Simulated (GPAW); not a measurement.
An input for GPAW 26.7.0 (CaC2 (I4/mmm)):

```python
import json
import numpy as np
from gpaw.mpi import world
from ase import Atoms
from gpaw import GPAW, PW, FermiDirac

atoms = Atoms(['Ca', 'C', 'C'],
    cell=[[-1.9342985994, 1.9342985994, 3.2021112425],
      [1.9342985994, -1.9342985994, 3.2021112425],
      [1.9342985994, 1.9342985994, -3.2021112425]],
    scaled_positions=[[0.0000000000, 0.0000000000, 0.0000000000],
      [0.5978927200, 0.5978927200, 0.0000000000],
      [0.4021072800, 0.4021072800, 0.0000000000]],
    pbc=(True, True, True))
calc = GPAW(mode=PW(600),
    xc='LDA',
    kpts={'size': (8, 8, 8), 'gamma': True},
    occupations=FermiDirac(0.001),
    nbands=-7,
    convergence={'density': 1e-6, 'bands': -3},
    maxiter=100,
    txt='gs.txt')
atoms.calc = calc
res = {'energy': atoms.get_potential_energy()}
kpts = calc.get_ibz_k_points()
res['kpts'] = kpts
res['eigenvalues'] = [calc.get_eigenvalues(kpt=k) for k in range(len(kpts))]
res['n_electrons'] = calc.get_number_of_electrons()
calc.write('gs.gpw')

if world.rank == 0:
    with open('result.json', 'w') as f:
        json.dump(res, f, default=lambda x: x.tolist())
```

```sh
mpirun -n 4 gpaw python run.py
```

Q: Estimate wall time and host memory on 4 MPI ranks of Intel Xeon Platinum 8223CL at 3.00GHz (Skylake/Cascade Lake), shared host.

It took 16 s; on shared hardware allow 7.9 s to 31 s. Peak host memory was 0.68 GiB.

[Paths, hosts, dates, memory and timing lines, banners, echoed tables and standing remarks are left out of the program output.]

[Logs are printed without paths, hosts, clocks, repeated set-up lines and the standing remarks that a program may print on its own settings, such as how far it seeks lower states.]

[Runs of the session that timed out or met a known fault of the program may be left out.]

[Hosts, paths, dates, database ids (printed as entryN), source tags and the programs' standing remarks are cut or masked in the printed files.]
